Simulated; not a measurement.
**What goes wrong in a band-gap calculation: Al2O3 (Corundum)**

How do typical input mistakes show in the output? The test case is Al2O3 (Corundum).

Method: DFT, PBE, plane waves, PAW.

**1. Set-up**

The structure is trigonal, space group R-3c (No. 167). Conventional cell: a = 4.760 Å, b = 4.760 Å, c = 12.996 Å, α = 90.00°, β = 90.00°, γ = 120.00°. Al has 6 O at 1.85 to 1.97 Å nearest. Nearest to O lie 4 Al at 1.85 to 1.97 Å. Farther neighbours and most contacts between anions are not listed.

Coordinates:

```cif
data_structure
_symmetry_space_group_name_H-M 'R-3c:H'
_symmetry_Int_Tables_number 167
_cell_length_a 4.7605
_cell_length_b 4.7605
_cell_length_c 12.9956
_cell_angle_alpha 90.000
_cell_angle_beta 90.000
_cell_angle_gamma 120.000
_cell_volume 255.05
loop_
_atom_site_label
_atom_site_type_symbol
_atom_site_symmetry_multiplicity
_atom_site_Wyckoff_symbol
_atom_site_fract_x
_atom_site_fract_y
_atom_site_fract_z
_atom_site_occupancy
Al1 Al 12 c 0.33333 0.66667 0.01883 1
O1 O 18 e 0.30668 0.00000 0.25000 1
```

The cell and positions come from the Crystallography Open Database and are kept as given unless a step says otherwise. The default PAW set here is soft_2. Its files were made with PBE.

**2. The sound run: PBE bands**

The cheap functional maps the bands first; the places of the edges decide which points the dearer methods must see.

Contents of input.yaml:

```yaml
crystal:
  lattice:
    - [2.38025, 1.3742379782, 4.3318666667]
    - [-2.38025, 1.3742379782, 4.3318666667]
    - [0.0, -2.7484759565, 4.3318666667]
  atoms:
    - { symbol: Al, position: [0.35216, 0.35216, 0.35216] }
    - { symbol: Al, position: [0.14784, 0.14784, 0.14784] }
    - { symbol: Al, position: [0.64784, 0.64784, 0.64784] }
    - { symbol: Al, position: [0.85216, 0.85216, 0.85216] }
    - { symbol: O, position: [0.55668, 0.94332, 0.25] }
    - { symbol: O, position: [0.25, 0.55668, 0.94332] }
    - { symbol: O, position: [0.94332, 0.25, 0.55668] }
    - { symbol: O, position: [0.44332, 0.05668, 0.75] }
    - { symbol: O, position: [0.75, 0.44332, 0.05668] }
    - { symbol: O, position: [0.05668, 0.75, 0.44332] }
kpoints:
  mp_grid: { grid: [6, 6, 6] }
  band_path:
    path:
      - [[0.0, 0.0, 0.0], [0.5, 0.5, 0.5], [0.76623952, 0.23376048, 0.5]]
      - [[0.5, -0.23376048, 0.23376048], [0.5, 0.0, 0.0], [0.0, 0.0, 0.0], [0.36688024, -0.36688024, 0.0]]
      - [[0.63311976, 0.0, 0.36688024], [0.5, 0.0, 0.5], [0.0, 0.0, 0.0]]
    npoints: 10
hamiltonian:
  xc: pbe
scf:
  occupations: { method: fermi_dirac, width: 0.02 }
  n_extra_bands: 7
output:
  eigenvalues: true
  forces: true
  stress: true
  write_density: true
  write_potential: true
  elf: true
  volumetric_format: npy
```

Run with:

```
> dft run input.yaml --threads 3 --pin off --max-ram 92160MiB --backend cuda --events-out ev --progress --plain --runs-dir out --devices 1 --max-vram 13GiB
```

Numbers of over 12 decimals in the logs are rounded to 6 here.

Log:

```text
scf.n_extra_bands = 7 over 24 filled bands (N_el = 48.0): the run solves 31 bands
GPUs: using 1 of 1 available (devices: 1).
Engine: dft, x86_64-unknown-linux-gnu
Pseudopotentials: kind: paw
Pseudopotential: Al, paw, valence charge 3, recommended cutoff 420 eV (normal), Al.paw
Pseudopotential: O, paw, valence charge 6, recommended cutoff 420 eV (normal), O.paw
Functional definition: PBE
  parameter kappa = 0.804
  parameter beta = 0.066725
  exchange = pbe_x(kappa = kappa, mu = beta*pi^2/3)
  correlation = pbe_c(beta = beta)
device memory: the entry about to start is reckoned to put 1.6 GiB on a device that reports 46.0 GiB free (of which the cap on the GPU budget leaves the run 13.0 GiB)
GPU FFT provider: cuFFT
GPU libraries: cuBLAS 13.8.2, cuFFT 12.4.0, cuSOLVER 12.3.4
Crystal: 10 atoms, lattice volume = 85.018 Å³
Basis set: ecut = 420 eV, 1653 PW (Γ), exchange–correlation on 72×72×72 points (8 copies of the dense FFT grid, shifted against one another)
Bands: 31, of which v1, the nominal top of the filled ones, is band 24 counted from 1 (23 counted from 0)
Symmetry: 12 space group operations
Space group: R-3c (ITA 167), of the structure as read, at distance tolerance 4.4e-5 Å
k-points: 32 of 216
Non-local potential: Al, projectors of the file, l = 0: 2, l = 1: 2, l = 2: 1
Non-local potential: O, projectors of the file, l = 0: 2, l = 1: 2, l = 2: 1
PAW form: soft (Blöchl's): semilocal exchange-correlation on the pseudo side does not see the compensation charge
PAW one-centre angular grid: Al, 110 points (default); XC on 64 Gauss nodes
PAW one-centre angular grid: O, 110 points (default); XC on 64 Gauss nodes
Initial density: superposition of atomic densities (neutral atoms: chi_scale 0, normalization atom), corrected by the library's trained network
Initial wavefunctions: pseudopotential atomic-orbital guess
GPU buffer pool allocated for 46656 grid points (all kernels)
GPU transforms: local potential and band sums: pruned to the plane-wave sphere, on 36×36×36
Functional: x = pbe(κ = 0.804, μ = 0.219515), c = pbe(β = 0.066725)
SCF iter   1: F=—  HF=-5569.548875 eV  |F-HF|=—  |Δ(HF+E_count)|=         —  Δρ=1.66e-3  dr2=1.06e-3  ethr=1.77e-3  ⟨swp⟩=9.7  Hψ=5717  notcnv=0
preconditioner: auto → Resta (q_TF=auto, 2.480 Å⁻¹)  ε∞=3.7  [insulator: Δε(μ)=6.209 eV  Ē_g=16.861 eV  σ=0.020 eV  W_gap=1.00  n_scr=20 (ndim 8)  ℏωp=27.9 eV  f_vac=0.000  D(μ)=0.00/eV (n_scr^D=0)  ε∞_Penn≈3.7]
SCF iter   2: F=—  HF=-5569.550041 eV  |F-HF|=—  |Δ(HF+E_count)|=   1.17e-3  Δρ=8.81e-4  dr2=2.74e-4  ethr=2.21e-6  ⟨swp⟩=2.7  Hψ=2264  notcnv=0  defer=26
SCF iter   3: F=—  HF=-5569.550703 eV  |F-HF|=—  |Δ(HF+E_count)|=   6.62e-4  Δρ=1.75e-4  dr2=1.46e-5  ethr=5.70e-7  ⟨swp⟩=2.0  Hψ=1721  notcnv=0  defer=26
SCF iter   4: F=—  HF=-5569.550868 eV  |F-HF|=—  |Δ(HF+E_count)|=   1.65e-4  Δρ=4.34e-5  dr2=7.97e-7  ethr=3.04e-8  ⟨swp⟩=2.0  Hψ=1612  notcnv=0  defer=26
iter 5 did not close the SCF: its close was put off for the readings that it lacked (scf_convergence_deferred on its scf_iter line)
SCF iter   5: F=-5569.550868 eV  HF=-5569.550868 eV  |F-HF|=5.86e-8  |Δ(HF+E_count)|=   7.41e-7  Δρ=1.29e-5  dr2=8.42e-8  ethr=1.66e-9  ⟨swp⟩=2.0  Hψ=1725  notcnv=0  defer=26
SCF iter   6: F=-5569.550868 eV  HF=-5569.550868 eV  |F-HF|=1.60e-9  |Δ(HF+E_count)|=   1.98e-8  Δρ=2.24e-6  dr2=2.32e-9  ethr=1.75e-10  ⟨swp⟩=11.6  Hψ=6603  notcnv=0
SCF 1 converged in 6 iterations: F = -5569.550868 eV  dr2 = 2.32e-9
[...]
device memory: the entry about to start is reckoned to put 3.1 GiB on a device that reports 46.1 GiB free (of which the cap on the GPU budget leaves the run 13.0 GiB)
NSCF: frozen V_eff on 73 k-points, pencils in batches of 32, up to order 140
SCF converged after 6 iterations
Free energy (F): -5569.550868 eV
Harris-Foulkes:  -5569.550868 eV  (|F-HF|=1.60e-9)
Internal energy: -5569.550868 eV  (E = F + TS)
E sigma→0 (E₀):  -5569.550868 eV
Fermi energy:    10.868631 eV
--- Per-component energies (eV) ---
  E_band       = 66.965504
  E_kinetic    = 1184.757189
  E_local      = -1979.098300  (includes V_loc(G=0)·N_el)
  E_nonlocal   = 324.568387
  E_hartree    = 734.070037
  E_xc         = -613.961188
  E_vxc        = -697.573883  (∫ρ·V_xc dr)
  E_paw        = -2822.171599  (= ΣΔE_a)
  E_vpaw       = -233.841840  (= ΣTr[D̂ρ^β])
  E_aug_tail   = 0.015174  (compensation charges beyond the density's cutoff)
  E_ewald      = -2397.730569
  E_smearing   = -0.000000  (= −TS)
  E_closure    = -0.000000  (closes the sum)
  Σ components = -5569.550868   (vs F -5569.550868, Δ=0.00e0)
--- Forces (eV/Å), atoms counted from 1 ---
  atom   1  Al    -0.00000000     0.00000000    -0.02900936
  atom   2  Al    -0.00000000    -0.00000000     0.02900936
  atom   3  Al     0.00000000    -0.00000000     0.02900936
  atom   4  Al     0.00000000     0.00000000    -0.02900936
  atom   5  O     -0.02508959    -0.00000000     0.00000000
  atom   6  O      0.01254480    -0.02172823    -0.00000000
  atom   7  O      0.01254480     0.02172823     0.00000000
  atom   8  O      0.02508959    -0.00000000     0.00000000
  atom   9  O     -0.01254480     0.02172823     0.00000000
  atom  10  O     -0.01254480    -0.02172823    -0.00000000
  max |Σ_I F_I| component: 1.50e-17 eV/Å
--- Stress (GPa, compression-positive) ---
        7.538154       0.000000       0.000000
        0.000000       7.538154       0.000000
        0.000000       0.000000       6.951241
  P = ⅓ Tr σ = 7.3425 GPa (73.425 kbar)
--- Band table (eV; the first three rows and the last of 32) ---
  k-point 0: bands = [... 20 lower, 7.2533, 7.7066, 7.7066, 7.7509, 13.9678, 16.9105, 18.5126, 19.2898, ... 3 higher]
  k-point 1: bands = [... 20 lower, 7.0658, 7.4032, 7.6666, 7.7001, 14.5977, 17.4177, 18.0775, 18.9780, ... 3 higher]
  k-point 2: bands = [... 20 lower, 6.9074, 7.1998, 7.5192, 7.5646, 15.9118, 17.5684, 17.9221, 18.2813, ... 3 higher]
  k-point 31: bands = [... 20 lower, 7.3683, 7.3683, 7.3683, 7.3683, 16.4293, 16.4293, 18.8590, 18.8590, ... 3 higher]
```

The job ended after 7.2 s (1 × NVIDIA H100 80GB HBM3 (shared by 6 runs) with 3 threads of AMD EPYC 7R13 (Zen 3), shared host; peak memory 0.94 GiB; 5.9 s of CPU time).

In the SCF lines HF is the Harris–Foulkes energy and dr2 the Hartree energy of the density residual, in eV; the loop may stop once dr2 is under the threshold and the program's other checks hold. Hψ counts applications of the Hamiltonian.

Numbers from this step:

```
pressure             : 7.343 GPa
filled bands         : 24
gap                  : 6.217 eV
valence top at       : Γ
conduction bottom at : Γ
least direct gap     : 6.217 eV
```

The gap is direct, at Γ. The pressure of 7 GPa says that this functional would expand the cell; it is kept.

**3. Faulty input 1**

input.yaml, the sections that differ from step 2:

```yaml
kpoints:
  mp_grid: { grid: [6, 6, 6] }
  band_path:
    path:
      - [0.0, 0.0, 0.0]
      - [0.5, 0.5, 0.5]
      - [0.76623952, 0.23376048, 0.5]
      - [0.5, -0.23376048, 0.23376048]
      - [0.5, 0.0, 0.0]
      - [0.36688024, -0.36688024, 0.0]
      - [0.63311976, 0.0, 0.36688024]
      - [0.5, 0.0, 0.5]
    npoints: 1
scf:
  occupations: { method: fixed }
  n_extra_bands: 7
  max_iter: 2
# crystal, hamiltonian, output: as in step 2
```

Log:

```text
scf.n_extra_bands = 7 over 24 filled bands (N_el = 48.0): the run solves 31 bands
GPUs: using 1 of 1 available (devices: 1).
Engine: dft, x86_64-unknown-linux-gnu
Pseudopotentials: kind: paw
Pseudopotential: Al, paw, valence charge 3, recommended cutoff 420 eV (normal), Al.paw
Pseudopotential: O, paw, valence charge 6, recommended cutoff 420 eV (normal), O.paw
Functional definition: PBE
  parameter kappa = 0.804
  parameter beta = 0.066725
  exchange = pbe_x(kappa = kappa, mu = beta*pi^2/3)
  correlation = pbe_c(beta = beta)
device memory: the entry about to start is reckoned to put 1.6 GiB on a device that reports 54.7 GiB free (of which the cap on the GPU budget leaves the run 13.0 GiB)
GPU FFT provider: cuFFT
GPU libraries: cuBLAS 13.8.2, cuFFT 12.4.0, cuSOLVER 12.3.4
Crystal: 10 atoms, lattice volume = 85.018 Å³
Basis set: ecut = 420 eV, 1653 PW (Γ), exchange–correlation on 72×72×72 points (8 copies of the dense FFT grid, shifted against one another)
Bands: 31, of which v1, the nominal top of the filled ones, is band 24 counted from 1 (23 counted from 0)
Symmetry: 12 space group operations
Space group: R-3c (ITA 167), of the structure as read, at distance tolerance 4.4e-5 Å
k-points: 32 of 216
Non-local potential: Al, projectors of the file, l = 0: 2, l = 1: 2, l = 2: 1
Non-local potential: O, projectors of the file, l = 0: 2, l = 1: 2, l = 2: 1
PAW form: soft (Blöchl's): semilocal exchange-correlation on the pseudo side does not see the compensation charge
PAW one-centre angular grid: Al, 110 points (default); XC on 64 Gauss nodes
PAW one-centre angular grid: O, 110 points (default); XC on 64 Gauss nodes
Initial density: superposition of atomic densities (neutral atoms: chi_scale 0, normalization atom), corrected by the library's trained network
Initial wavefunctions: pseudopotential atomic-orbital guess
GPU buffer pool allocated for 46656 grid points (all kernels)
GPU transforms: local potential and band sums: pruned to the plane-wave sphere, on 36×36×36
Functional: x = pbe(κ = 0.804, μ = 0.219515), c = pbe(β = 0.066725)
SCF iter   1: F=—  HF=-5569.548916 eV  |F-HF|=—  |Δ(HF+E_count)|=         —  Δρ=1.73e-3  dr2=1.20e-3  ethr=1.77e-3  ⟨swp⟩=12.8  Hψ=11345  notcnv=0
preconditioner: auto → Resta (q_TF=auto, 2.480 Å⁻¹)  ε∞=3.7  [insulator: Δε(μ)=6.209 eV  Ē_g=16.861 eV  n_scr=20 (ndim 8)  ℏωp=27.9 eV  f_vac=0.000  ε∞_Penn≈3.7]
SCF iter   2: F=—  HF=-5569.550223 eV  |F-HF|=—  |Δ(HF+E_count)|=   1.31e-3  Δρ=8.57e-4  dr2=2.50e-4  ethr=2.49e-6  ⟨swp⟩=5.1  Hψ=5293  notcnv=0
Error: did not converge after 2 iterations: dr2 = 2.50e-4 (threshold 1.00e-7), under the density mixer `msr1`, which `scf.mixing.algorithm: auto` chose by the deck's other keys (type `scf.mixing.algorithm: msr1` to keep it); at k-index 0, counted from 0 in this SCF's own list of k-points, the highest band that the last eigensolve's fill by count filled, 7.752460 eV, and the lowest that it left empty, 13.967626 eV, la [...]
```

Wall time 3.6 s (1 × NVIDIA H100 80GB HBM3 (shared by 6 runs) with 3 threads); peak memory 0.85 GiB.

**Question.** What is the fault?

No converged result was reached; the numbers in the log don't describe the system.

The program's message: “Error: did not converge after 2 iterations: dr2 = 2.50e-4 (threshold 1.00e-7), under the density mixer `msr1`, which `scf.mixing.algorithm: auto` chose by the deck's other keys (type `scf.mixing.algor …”

The fault: too few SCF iterations. The loop ends before the density is self-consistent.

**4. Faulty input 2**

Contents of input.yaml:

```yaml
crystal:
  lattice:
    - [4.4980205495, 2.596933375, 8.1860415018]
    - [-4.4980205495, 2.596933375, 8.1860415018]
    - [0.0, -5.1938667502, 8.1860415018]
  atoms:
    - { symbol: Al, position: [0.35216, 0.35216, 0.35216] }
    - { symbol: Al, position: [0.14784, 0.14784, 0.14784] }
    - { symbol: Al, position: [0.64784, 0.64784, 0.64784] }
    - { symbol: Al, position: [0.85216, 0.85216, 0.85216] }
    - { symbol: O, position: [0.55668, 0.94332, 0.25] }
    - { symbol: O, position: [0.25, 0.55668, 0.94332] }
    - { symbol: O, position: [0.94332, 0.25, 0.55668] }
    - { symbol: O, position: [0.44332, 0.05668, 0.75] }
    - { symbol: O, position: [0.75, 0.44332, 0.05668] }
    - { symbol: O, position: [0.05668, 0.75, 0.44332] }
kpoints:
  mp_grid: { grid: [2, 2, 2] }
hamiltonian:
  xc: pbe
scf:
  occupations: { method: fermi_dirac, width: 0.1 }
  n_extra_bands: 7
  max_iter: 50
output:
  eigenvalues: true
  forces: true
  stress: true
```

Log:

```text
[...]
GPUs: using 1 of 1 available (devices: 1).
[...]
concurrent solve slots: 2 of 3 are kept, ahead of what memory takes: no pass of the eigensolver takes more rounds on 2
[...]
GPU FFT provider: cuFFT
GPU libraries: cuBLAS 13.8.2, cuFFT 12.4.0, cuSOLVER 12.3.4
Crystal: 10 atoms, lattice volume = 573.730 Å³
Basis set: ecut = 420 eV, 11193 PW (Γ), exchange–correlation on 144×144×144 points (8 copies of the dense FFT grid, shifted against one another)
Bands: 31, of which v1, the nominal top of the filled ones, is band 24 counted from 1 (23 counted from 0)
Symmetry: 12 space group operations
[...]
k-points: 4 of 8
[...]
GPU buffer pool allocated for 373248 grid points (all kernels)
[...]
SCF iter   1: F=—  HF=-5517.229618 eV  |F-HF|=—  |Δ(HF+E_count)|=         —  Δρ=9.30e-3  dr2=5.61e-1  ethr=1.77e-3  ⟨swp⟩=5.0  Hψ=494  notcnv=0
[...]
SCF iter  10: F=-5517.247931 eV  HF=-5517.247931 eV  |F-HF|=3.35e-8  |Δ(HF+E_count)|=   1.76e-7  Δρ=3.92e-6  dr2=8.22e-8  ethr=2.08e-10  ⟨swp⟩=7.2  Hψ=670  notcnv=0
SCF 1 converged in 10 iterations: F = -5517.247931 eV  dr2 = 8.22e-8
[...]
SCF converged after 10 iterations
Free energy (F): -5517.247931 eV
[...]
Internal energy: -5515.689543 eV  (E = F + TS)
E sigma→0 (E₀):  -5516.468737 eV
Entropy (-TS):   -1.558388 eV (-155.839 meV/atom)
Fermi energy:    -3.673580 eV
[...]
--- Forces (eV/Å), atoms counted from 1 ---
  atom   1  Al     0.00000000    -0.00000000     0.08901625
  atom   2  Al     0.00000000     0.00000000    -0.08901625
  atom   3  Al     0.00000000     0.00000000    -0.08901625
  atom   4  Al    -0.00000000    -0.00000000     0.08901625
  atom   5  O      0.01041952     0.00000000     0.00000000
  atom   6  O     -0.00520976     0.00902357     0.00000000
  atom   7  O     -0.00520976    -0.00902357    -0.00000000
  atom   8  O     -0.01041952     0.00000000     0.00000000
  atom   9  O      0.00520976    -0.00902357    -0.00000000
  atom  10  O      0.00520976     0.00902357     0.00000000
  max |Σ_I F_I| component: 5.42e-20 eV/Å
--- Stress (GPa, compression-positive) ---
       -3.281255       0.000000      -0.000000
        0.000000      -3.281255      -0.000000
        0.000000      -0.000000      -2.857824
  P = ⅓ Tr σ = -3.1401 GPa (-31.401 kbar)
--- Band table (eV) ---
  k-point 0: bands = [... 20 lower, -3.8130, -3.7731, -3.7731, -3.7675, -3.7675, -3.6531, -3.6012, -3.5222, ... 3 higher]
  k-point 1: bands = [... 20 lower, -3.8051, -3.8051, -3.7745, -3.7745, -3.6841, -3.6841, -3.6707, -3.6707, ... 3 higher]
  k-point 2: bands = [... 20 lower, -3.8027, -3.8009, -3.7827, -3.7805, -3.7071, -3.6694, -3.6471, -3.6154, ... 3 higher]
  k-point 3: bands = [... 20 lower, -3.7773, -3.7773, -3.7773, -3.7773, -3.7277, -3.7277, -3.6007, -3.6007, ... 3 higher]
```

Wall time 7.5 s (1 × NVIDIA H100 80GB HBM3 (shared by 6 runs) with 3 threads); peak memory 0.99 GiB.

It printed:

| Quantity | Value |
| --- | --- |
| Fermi energy | -3.674 eV |
| pressure | -3.140 GPa |
| gap | 1.99e-11 eV |
| least direct gap | 1.99e-11 eV |

Q: What is the fault?

The run ended normally, though the input holds a fault or crude settings.

The fault: lattice typed in bohr. The numbers were read as ångström, so the cell is 1.89 times too long in every direction and the atoms are nearly free. The gap by band count reads 0.00 eV against 6.22 eV.

(Part 1 of 2 ends here.)

[Paths, hosts, dates, memory and timing lines, banners, echoed tables and standing remarks are left out of the program output.]

[Logs are printed without paths, hosts, clocks, repeated set-up lines and the standing remarks that a program may print on its own settings, such as how far it seeks lower states.]

[Runs of the session that timed out or met a known fault of the program may be left out.]

[Cells called generated may have been cut or substituted from an entry of the Crystallography Open Database or the Materials Project.]

[Hosts, paths, dates, database ids (printed as entryN), source tags and the programs' standing remarks are cut or masked in the printed files.]
